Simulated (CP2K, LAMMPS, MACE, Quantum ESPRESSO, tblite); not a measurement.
**Site energies of Al in place of B in glassy B2O3 (90 atoms) across programs**

Aim: compare the energies of Al in place of B at unlike sites of glassy B2O3 (90 atoms), with plane waves as the reference.

Results are calculated, not measured.

## 1. Set-up

The cell holds 90 atoms (36 B and 54 O), with edges of 10.29, 10.29 and 10.29 Å. Recipe: 90 atoms (36 B, 54 O) placed at random at 1.93 g/cm³, melted at 3000 K for 20 ps at fixed volume with the Buckingham and Coulomb pair potential of Guillot and Sator (Geochim. Cosmochim. Acta 71, 1249 (2007)) with the boron terms of Wang et al. (J. Non-Cryst. Solids 498, 294 (2018)). Quenched from 3000 K to 300 K at 50 K/ps and fixed volume, held 10 ps at zero pressure, then minimised at fixed cell. Then the atoms were relaxed with MACE MPA-0 medium in the fixed cell.

## 2. The reference input

Quantum ESPRESSO 7.5: Kohn-Sham DFT, PBE, SSSP efficiency 1.3.0 pseudopotentials, plane waves. Its input, pw.in, for the unchanged cell:

```
&control
  calculation = 'scf'
  pseudo_dir = './pseudo'
  outdir = './tmp'
  disk_io = 'none'
  tprnfor = .true.
  tstress = .true.
/
&system
  ibrav = 0
  nat = 90
  ntyp = 2
  ecutwfc = 60
  ecutrho = 480
  nosym = .true.
  occupations = 'smearing'
  smearing = 'fd'
  degauss = 0.003675
/
&electrons
  conv_thr = 4.5e-07
  electron_maxstep = 100
  mixing_beta = 0.4
  mixing_mode = 'plain'
  diagonalization = 'david'
/
ATOMIC_SPECIES
B 10.810 B.upf
O 15.999 O.upf
CELL_PARAMETERS angstrom
10.28624 0.00000 0.00000
0.00000 10.28624 0.00000
0.00000 0.00000 10.28624
ATOMIC_POSITIONS crystal
B 0.79701 0.79418 0.33789
B 0.46865 0.00693 0.16637
B 0.40940 0.54088 0.99720
B 0.89114 0.37787 0.64903
[... 84 atom lines left out ...]
O 0.22167 0.11054 0.51383
O 0.49577 0.20904 0.46273
K_POINTS gamma
```

```console
$ OMP_NUM_THREADS=1 mpirun -np 2 pw.x -in pw.in > output.txt
```

Wall time 3.3 min (2 MPI ranks of Arm Neoverse V1, shared host); peak memory 2.7 GiB.

It converged with an r.m.s. force component of 0.066 eV/Å and a pressure of -1.2 GPa.

## 3. The levels

The levels share the cells and solve them as single points, though not every level runs every cell. CPU time is summed over a level's finished runs, on a host shared with the other runs, so it is rough; the force column is the median over cells of the r.m.s. difference of force components from the reference.

```
                level                      basis or training data  k-points  runs finished  CPU time  peak memory (GiB)  force difference (meV/Å)
              QE, PBE     plane waves, SSSP efficiency, 60/480 Ry         Γ         4 of 4    31 min                2.9                 reference
CP2K double zeta, PBE        DZVP-UZH, GTH-PBE potentials, 600 Ry         Γ         3 of 3         -                  -                       115
      tblite GFN1-xTB  tight binding with its own dispersion term         Γ         3 of 3         -                  -                       175
    MACE MP-0b2 small          trained on PBE(+U) plane-wave data         -         4 of 4         -                  -                        80
    MACE MPA-0 medium          trained on PBE(+U) plane-wave data         -         4 of 4         -                  -                        71
```

The reference's own r.m.s. force component runs from 66 to 78 meV/Å over these cells. MACE MPA-0 medium relaxed the atoms, so in the cells that it relaxed its own forces are small, and its entry isn't an independent test there.

## 4. The sites

Each changed cell was relaxed with MACE MPA-0 medium before the single points. Neighbours are the site's nearest atoms before the change.

```
site  nearest atoms  their mean distance (Å)  atoms within 6 Å  largest move on relaxing (Å)  longest force left in the reference (eV/Å)
 B33             O3                     1.42                70                          0.97                                        0.26
 B21             O3                     1.38                81                          1.06                                        0.30
  B9             O3                     1.37                74                          0.66                                        0.28
```

## 5. Site energies

All changed cells hold the same atoms, so within one level their energies compare with no chemical potential. Energies in eV, less that of B33, the reference's cheapest site; the last column is the largest deviation from the reference once each row's mean is taken off.

```
                level   B33   B21    B9  cheapest  largest deviation
              QE, PBE  0.00  0.24  1.01       B33                  -
CP2K double zeta, PBE  0.00  0.08  0.97       B33               0.09
      tblite GFN1-xTB  0.00  0.10  0.98       B33               0.08
    MACE MP-0b2 small  0.00  0.27  0.88       B33               0.09
    MACE MPA-0 medium  0.00  0.33  0.91       B33               0.09
```

## 6. Outcome

In the reference the cheapest site is B33 (O3) and the dearest B9 (O3), 1.0 eV higher. All 4 other levels pick the same cheapest site, and all give the whole order. All levels stay within 0.09 eV of the reference.

The other programs at PBE deviate by 0.09 eV at most, the learned potentials by 0.09 to 0.09 eV. The reference's gap of 5.29 eV in the unchanged cell becomes 4.68 eV (B33), 5.09 eV (B21) and 4.94 eV (B9).

**Limits.** The geometries are those of MACE MPA-0 medium; forces of up to 0.30 eV/Å remain in the reference, so relaxing in DFT would lower the energies, by amounts that can differ from site to site. For MACE MPA-0 medium alone these are relaxed energies. Defects interact with their periodic images. Atoms moved by over 1 Å in some relaxations, so part of the differences can come from the host's rearranging. Only 3 of the 36 B sites are compared. Learned potentials don't solve for electrons, so the charge or spin state of a defect can't be set in them. The quench rate of 50 K/ps is many orders above laboratory rates, so the cell is likely richer in defects and strain than a real sample. The reference samples only Γ, in a cell whose shortest periodic width is 10 Å. The reference isn't exact: its cutoffs and mesh weren't converged further here. Where levels are smeared, the DFT runs use Fermi–Dirac occupations at 580 K (0.05 eV), and energies are free energies.

[Logs are printed without paths, hosts, clocks, repeated set-up lines and the standing remarks that a program may print on its own settings, such as how far it seeks lower states.]

[Hosts, paths, dates, database ids (printed as entryN), source tags and the programs' standing remarks are cut or masked in the printed files.]
